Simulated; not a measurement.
# The substitutional impurity Fe_Al in Al2O3 (R-3c) at charge 0, part 2 of 2

Aim: the structure, spin and electronic states of Fe_Al in Al2O3 (R-3c) with charge 0. The model is a cell of 80 host atoms with 1 Al taken out and 1 Fe put in.

Plane-wave PAW DFT, PBEsol; relaxation and single points of a defect supercell.

So far: Set-up; Relaxation, PBEsol.

## 3. Single point on the relaxed structure

Level of this step: plane-wave PAW DFT, PBEsol; single point of a neutral defect supercell on the structure relaxed with PBEsol; PAW set soft_1.

The relaxed structure is kept and the sampling changed to a 2×2×2 shifted mesh. This run also reports how far each state near the gap is spread, and the spin density at the nuclei.

The sampling is now a 2×2×2 shifted mesh.

q0_M5.point/input.yaml

```yaml
crystal:
  checkpoint: "../q0_M5.relax.run"
  host: checkpoint
basis:
  ecutwfc: 420
  xc_grid: 2
hamiltonian:
  xc: pbesol
  pseudopotentials: { kind: paw, paw: { folder: soft_1 }, xc_functional: pbe }
kpoints:
  mp_grid: { grid: [2, 2, 2], shift: [0.5, 0.5, 0.5] }
magnetization:
  spin_polarized: true
  initial_magnetization: 5
  spin_locking: { lock_magnetization: hard }
scf:
  occupations: { method: fermi_dirac, width: 0.01 }
  max_iter: 80
output:
  forces: true
  eigenvalues: true
  charged_corrections:
    epsilon: [3.29, 3.29, 3.26]
    static_epsilon: [9.66, 9.66, 11.75]
    defect_position: [0.426023, 0.426023, 0.426023]
  eigenstates: { localisation: true }
  populations: true
  efg: {}
  band_densities: [{ bands: [v1, v1] }, { bands: [c1, c1] }]
  write_density: true
  write_potential: true
  volumetric_format: npy
checkpoint:
  read: "../q0_M5.relax.run"
  write: "../q0_M5.point.run"
  compress: false
  write_wavefunctions: false
  write_every: 100000
```

The run is started by

```console
$ dft run input.yaml --threads 4 --pin off --max-ram 15073MiB --backend cpu --events-out ev --progress --plain --runs-dir out
```

Numbers of over 12 decimals in the logs are rounded to 6 here.

Output:

```text
[...]
crystal.checkpoint: the structure is that of <dir>, a `relax` run, at its step 5: its result, under pbesol at a charge of 0 e; 80 atoms read, 1 with a starting moment; crystal.structure_sha256 for this input is
[...]
Crystal: 80 atoms, lattice volume = 684.717 Å³
Basis set: ecut = 420 eV, 13355 PW (Γ), exchange–correlation on 144×144×144 points (8 copies of the dense FFT grid, shifted against one another)
Bands: 281, of which v1, the nominal top of the filled ones, is band 199 counted from 1 (198 counted from 0)
Symmetry: 1 space group operations
[...]
k-points: 4 of 8 (time reversal used)
[...]
Starting moments: Σ|m| = 5 μB on 1 of 80 sites; this step starts from the density that it was given
[...]
SCF iter   7: F=-47750.202000 eV  HF=-47750.202000 eV  |F-HF|=5.20e-9  |Δ(HF+E_count)|=   1.91e-9  Δρ=7.76e-7 (↑7.23e-7 ↓7.76e-7)  dr2=1.43e-8  dr2_m=1.73e-10  M=5.000 μB ∫|m|=5.035 μB  ethr=2.52e-11  ⟨swp⟩=13.8  Hψ=13648  notcnv=0
SCF 1 converged in 7 iterations: F = -47750.202000 eV  dr2 = 1.43e-8
[...]
SCF converged after 7 iterations
Stability checked in part: among states of this total moment the steps that led to this state did not find it unstable. No probe was made; neither looks for a lower state of another moment (fixed_total_moment; see scf.lower_state_search)
Magnetization: 5.0000 μB (201.0000 up, 196.0000 down)
Absolute magnetization: 5.0357 μB (∫|ρ↑−ρ↓|, with the PAW one-centre terms)
[...]
Per-site moments (μB) at R_I (Å): [(-6.581598532967977e-5, 0.772504), (3.688242, 0.786728), (6.200182699148746e-5, 0.767193), [... 77 left out ...]
Free energy (F): -47750.202000 eV
[...]
Internal energy: -47750.202000 eV  (E = F + TS)
E sigma→0 (E₀):  -47750.202000 eV
Fermi energy:    9.477681 (↑ 11.495924, ↓ 8.801234) eV
[...]
--- Forces (eV/Å), atoms counted from 1 ---
  atom   1  Al    -0.00078139    -0.00097004    -0.00486535
  atom   2  Fe    -0.00014734     0.00062468    -0.00155488
  [... 15 atoms left out ...]
  atom  18  O     -0.00541206     0.01067437     0.01257185
  [... 1 atom left out ...]
  atom  20  O     -0.00145998     0.00782660    -0.00925462
  [... 4 atoms left out ...]
  atom  25  O      0.01208738    -0.00026653     0.01203135
  atom  26  O      0.00651369    -0.00222254    -0.01244253
  [... 6 atoms left out ...]
  atom  33  Al     0.00601673    -0.00383979     0.00897264
  [... 13 atoms left out ...]
  atom  47  O     -0.00618042    -0.01038366     0.01196033
  [... 1 atom left out ...]
  atom  49  O     -0.00617078    -0.00621377    -0.01176253
  [... 13 atoms left out ...]
  atom  63  Al    -0.00441591    -0.00350414     0.00808351
  [... 17 atoms left out ...]
  max |Σ_I F_I| component: 4.10e-6 eV/Å
--- PAW observables at the nuclei: V_zz in 10²¹ V/m², potentials from the cell's mean, atoms counted from 1 ---
  atom   1  Al V_zz =    +0.522713   η = 0.0014   by run symmetry: allowed
            electrostatic potential = -1231.635583 V   contact ρ = 10081.636439 e/Å³   contact ρ_s (e/Å³): all electrons +0.001266, valence +0.001476
  atom   2  Fe V_zz =    +3.011392   η = 0.0022   by run symmetry: allowed
[...]
atom  18  O  V_zz =    -3.833475   η = 0.4188   by run symmetry: allowed
[...]
atom  20  O  V_zz =    -3.356621   η = 0.5710   by run symmetry: allowed
[...]
atom  25  O  V_zz =    -3.833346   η = 0.4185   by run symmetry: allowed
[...]
atom  26  O  V_zz =    -3.356507   η = 0.5710   by run symmetry: allowed
[...]
atom  33  Al V_zz =    +0.536457   η = 0.3077   by run symmetry: allowed
[...]
atom  47  O  V_zz =    -3.832936   η = 0.4194   by run symmetry: allowed
[...]
atom  49  O  V_zz =    -3.355934   η = 0.5707   by run symmetry: allowed
[...]
atom  63  Al V_zz =    +0.535919   η = 0.3113   by run symmetry: allowed
[...]
--- Band table (eV; the first three rows and the last of 8) ---
[...]
[... further k-points left out ...]
--- Löwdin populations: 80 sites ---
  site symbol       q [e]    m [muB]
     0     Al      1.7828     0.0005
     1     Fe     14.3676     3.9760
  [... 15 atoms left out ...]
    17      O      6.7970     0.1124
  [... 1 atom left out ...]
    19      O      6.7823     0.1901
  [... 4 atoms left out ...]
    24      O      6.7970     0.1123
    25      O      6.7824     0.1901
  [... 6 atoms left out ...]
    32     Al      1.7721    -0.0001
  [... 13 atoms left out ...]
    46      O      6.7970     0.1124
  [... 1 atom left out ...]
    48      O      6.7823     0.1901
  [... 13 atoms left out ...]
    62     Al      1.7721    -0.0001
  [... 17 atoms left out ...]
  spilling = 0.007756 (of n_electrons = 397.000000)
--- Band densities, each state counted as filled ---
  window                                       electrons  max residual (eV)  cut levels
  bands: [v1, v1]                    1.000000 + 1.000000             2.6e-4           0
  bands: [c1, c1]                    1.000000 + 1.000000             2.4e-4           0
```

Elapsed: 2.4 min, on 4 threads of Arm Neoverse V1, shared host; peak memory 4.1 GiB; 9.2 min of CPU time.

In the SCF lines HF is the Harris–Foulkes energy and dr2 the Hartree energy of the density residual, in eV; the loop may stop once dr2 is under the threshold and the program's other checks hold. Hψ counts applications of the Hamiltonian.

Under PBEsol at a 2×2×2 shifted mesh the largest force component on this structure is 0.01 eV/Å.

States next to the filling edge at the first k-point, on the run's own zero (eigenstates.tsv). The participation number counts the atoms that a state is spread over, of 80; bands count from 0.

```csv
spin,band,energy (eV),occupation,participation,largest share on,share
down,190,7.388,1.00,32.9,O58,0.06
down,191,7.409,1.00,46.3,O39,0.04
down,192,7.445,1.00,25.1,O18,0.09
down,193,7.465,1.00,42.8,O25,0.04
down,194,7.616,1.00,48.1,O25,0.03
down,195,7.625,1.00,48.1,O18,0.04
down,196,9.991,0.00,1.5,Fe2,0.82
down,197,9.999,0.00,1.5,Fe2,0.82
down,198,10.052,0.00,1.5,Fe2,0.81
down,199,11.647,0.00,2.0,Fe2,0.70
down,200,11.655,0.00,2.0,Fe2,0.70
up,195,7.431,1.00,28.9,O18,0.06
up,196,7.432,1.00,46.8,O28,0.03
up,197,7.590,1.00,49.3,O40,0.03
up,198,7.597,1.00,51.5,O15,0.03
up,199,8.947,1.00,4.8,Fe2,0.41
up,200,8.975,1.00,5.0,Fe2,0.40
up,201,14.011,0.00,79.5,O38,0.01
up,202,15.490,0.00,78.8,O38,0.02
up,203,16.551,0.00,75.8,O38,0.02
up,204,16.640,0.00,75.5,Fe2,0.02
up,205,16.775,0.00,74.7,Al42,0.02
```

Under PBEsol at the first k-point of a 2×2×2 shifted mesh, the highest filled state is spin up, spread over 5 of 80 atoms, and the lowest empty one, 1.02 eV above it, is spin down, spread over 1 of 80 atoms.

Valence electrons by atom (Löwdin), nearest atoms first, with the excess over far atoms of the same element, which can also hold differences between inequivalent host sites (the log counts sites from 0):

```csv
atom,distance from the centre (Å),electrons,excess
Fe2,0.09,14.368,-
O20,1.94,6.782,0.008
O26,1.95,6.782,0.008
O49,1.95,6.782,0.008
O25,2.03,6.797,0.023
O18,2.04,6.797,0.023
O47,2.04,6.797,0.023
Al1,2.64,1.783,0.037
```

The largest moments in the atoms' spheres: Fe2 3.69, O20 0.14, O49 0.14, O26 0.14, O18 0.09, O47 0.09 μB.

Contact couplings A = (2/3) μ0 ge μB gN μN ρs / (2S h), for each element's most abundant magnetic isotope:

```csv
atom,isotope,distance from the centre (Å),contact spin density (e/Å³),A (MHz)
Fe2,57Fe,0.09,-4.25,-18.3
O26,17O,1.95,0.589,-10.6
O49,17O,1.95,0.589,-10.6
O20,17O,1.94,0.589,-10.6
O18,17O,2.04,0.535,-9.6
O25,17O,2.03,0.535,-9.6
O47,17O,2.04,0.535,-9.6
Al54,27Al,3.53,0.0490,1.7
Al64,27Al,3.53,0.0490,1.7
Al34,27Al,3.52,0.0490,1.7
```

Spin density in the ac plane at fractional y = 0.426, through the centre, with atoms of Fe and O and Al within 0.45 Å of it.

Values in e/Å³, 13 rows by 16 columns, each cell a mean:
```
0.0 0.0 0.0 0.0 0.0 0.0 0.0 0.0 0.0 0.0 0.0 0.0 0.0 0.0 0.0 0.0
0.0 0.0 0.0 0.0 0.0 0.0 0.0 0.0 0.0 0.0 0.0 0.0 0.0 0.0 0.0 0.0
0.0 0.0 0.0 0.0 0.0 0.0 0.0 0.0 0.0 0.0 0.0 0.0 0.0 0.0 0.0 0.0
0.0 0.0 0.0 0.0 0.0 0.0 0.0 0.0 0.0 0.0 0.0 0.0 0.0 0.0 0.0 0.0
0.0 0.0 0.0 0.0 0.1 0.1 0.0 0.0 0.0 0.0 0.0 0.0 0.0 0.0 0.0 0.0
0.0 0.0 0.0 0.0 0.0 0.0 0.0 0.0 0.0 0.0 0.0 0.0 0.0 0.0 0.0 0.0
0.0 0.0 0.0 0.0 0.0 0.3 2.1 0.8 0.0 0.0 0.0 0.0 0.0 0.0 0.0 0.0
0.0 0.0 0.0 0.0 0.0 0.1 3.0 4.6 0.4 0.0 0.0 0.0 0.0 0.0 0.0 0.0
0.0 0.0 0.0 0.0 0.0 0.0 0.1 0.5 0.2 0.0 0.0 0.0 0.0 0.0 0.0 0.0
0.0 0.0 0.0 0.0 0.0 0.0 0.0 0.0 0.0 0.0 0.0 0.0 0.0 0.0 0.0 0.0
0.0 0.0 0.0 0.0 0.0 0.0 0.0 0.0 0.0 0.0 0.0 0.0 0.0 0.0 0.0 0.0
0.0 0.0 0.0 0.0 0.0 0.0 0.0 0.0 0.0 0.0 0.0 0.0 0.0 0.0 0.0 0.0
0.0 0.0 0.0 0.0 0.0 0.0 0.0 0.0 0.0 0.0 0.0 0.0 0.0 0.0 0.0 0.0
```
Columns run along a (10.3 Å), rows up along c (10.3 Å). Atoms in or near the plane, at fractional coordinates: Fe at (0.43, 0.43), O at (0.03, 0.22), O at (0.28, 0.12), Al at (0.43, 0.93), O at (0.03, 0.72), O at (0.27, 0.63), Al at (0.93, 0.43), O at (0.53, 0.21), O at (0.78, 0.12), Al at (0.93, 0.93), O at (0.53, 0.72), O at (0.78, 0.62).

Electrostatic potential energy in the ac plane at fractional y = 0.426, through the centre, with atoms of Fe and O and Al within 0.45 Å of it. With pseudopotentials it is smooth inside the atoms' cores, unlike the true potential.

Ten even steps from '0' (-26 eV) to '9' (14 eV), each cell a mean:
```
89999999865875699999999756865
58999988875899579999988866997
57999987887578558999887886687
57899876678765558999866788655
78999975568887778999865578887
58999987557885479999976567874
03899975577884016999976678871
11589961048998303799951268996
76788984006999966888971028999
99988898536999999888996327999
99999999876789999999999867899
99999999861126899999998755568
89999999860000489999999756865
58999988883000058999988866997
57999987887300027999887886687
57899876678852147999876788655
78999875567888778999865578887
58999987556886589999986557874
03899986677884016999976677871
11589972148998202799951268996
76788984005999855788971028999
99988898424899999888997327999
99999999876789999999999867899
99999999865557999999998755568
```
Columns run along a (10.3 Å; values clipped at the 3rd and 97th percentile), rows up along c (10.3 Å). Atoms in or near the plane, at fractional coordinates: Fe at (0.43, 0.43), O at (0.03, 0.22), O at (0.28, 0.12), Al at (0.43, 0.93), O at (0.03, 0.72), O at (0.27, 0.63), Al at (0.93, 0.43), O at (0.53, 0.21), O at (0.78, 0.12), Al at (0.93, 0.93), O at (0.53, 0.72), O at (0.78, 0.62).

Valence density in the ac plane at fractional y = 0.426, through the centre, with atoms of Fe and O and Al within 0.45 Å of it. It is the smooth field of the valence electrons, not physical close to the nuclei.

Ten steps, logarithmic in the rise over the least value, from '_' (0 e/Å³) to '@' (25 e/Å³), each cell a mean:
```
__________..........____________________........__________
__..______..::::::....________..________..::::::..________
____________..::::::..__________________..::::::....______
____________....::::........______________..::::..........
....__________............::::..____________..........::::
--::..____..........__..::--==--..______........__..::--==
++==::..__..--==--::....::==++++--..____::----::......--++
++++--..__..--++++==::....::==++==::..__::==++++--..__..--
------::....::==**++--..__..::----::..__..--++**++::..__..
__......____..::====--::______........____..--++++--..____
________________..::::::..__________________..::--::..____
__________________..--++==..__________________........____
__________..........++%%%%##--________..........__________
__..______..::::::..--%%@@@@**::________..::::::..________
__________..::::::::..==##%%##--..______..::::::....______
____________....::......::====::..________..::::..........
....__________............::::..____________..........::::
--::..______......____..::----::..______........__..::--==
++==::..__..::----::....::==++++--..____::----::......--++
++++--..__..--++++==::....--++++==::..__::==++++--......--
------::....::==**++==..__..::====--..__..--++**++::..__..
__......____..::==++==::______..::....____..--++==--..____
________________..::--::..__________________..::--::..____
__________________........____________________........____
```
Columns run along a (10.3 Å), rows up along c (10.3 Å). Atoms in or near the plane, at fractional coordinates: Fe at (0.43, 0.43), O at (0.03, 0.22), O at (0.28, 0.12), Al at (0.43, 0.93), O at (0.03, 0.72), O at (0.27, 0.63), Al at (0.93, 0.43), O at (0.53, 0.21), O at (0.78, 0.12), Al at (0.93, 0.93), O at (0.53, 0.72), O at (0.78, 0.62).

## 4. Outcome

| Item | Value |
| --- | --- |
| charge | 0 |
| total moment | 5.00 μB, locked in the input |
| energy over the lowest state of this charge, uncorrected | 0.03 eV |
| energy gained in the first finished relaxation of this state as set up | 2.74 eV, from the randomly displaced start |
| largest displacement from the ideal sites | 0.09 Å |
| neighbours of Fe2 | O 1.91, O 1.91, O 1.91, O 2.10, O 2.10, O 2.10 Å |
| move of Fe2 off its site | 0.09 Å |
| highest filled state at the first k-point | spin up, spread over 5 of 80 atoms |
| lowest empty state at the first k-point | 1.02 eV above it, spin down, spread over 1 of 80 atoms |
| largest moment in an atom's sphere | 3.69 μB on Fe2 |
| largest contact hyperfine coupling | -18.3 MHz (57Fe, Fe2) |

What this shows: At charge 0 the cell relaxes by 2.74 eV from its start (a figure that depends in part on that start) in its first finished relaxation; after the last one (PBEsol) atoms stand up to 0.09 Å from the ideal sites; at the first k-point the highest filled state is spread over 5 of 80 atoms and the lowest empty one lies 1.02 eV above it. place-levels (PBEsol) holds charge 0 at 1 μB (lowest), 5 μB (0.03 eV over the lowest) and 3 μB (0.38 eV over the lowest), and puts (+1/0) at 1.63 eV and (0/−1) at 3.45 eV above the valence top, with a gap of 6.04 eV. Another run of this charge, with another spin or start, lies 0.03 eV lower under PBEsol at a 2×2×2 shifted mesh, a margin that sampling or further relaxation can turn. The energy fell by 2.741 eV from the randomly displaced start; against the sites as typed, Fe2 ends farthest off, by 0.09 Å, once the mean shift is taken out. Keep in mind: PBEsol makes the gap too small and tends to spread out bound carriers.

[Logs are printed without paths, hosts, clocks, repeated set-up lines and the standing remarks that a program may print on its own settings, such as how far it seeks lower states.]

[Hosts, paths, dates, database ids (printed as entryN), source tags and the programs' standing remarks are cut or masked in the printed files.]

[A defect's name tells the site on which it was built; relaxed atoms can leave that site.]

[For some hosts the program warned that the k-mesh of the response run may be too coarse for force constants and the static dielectric constant; such warnings are not shown here.]
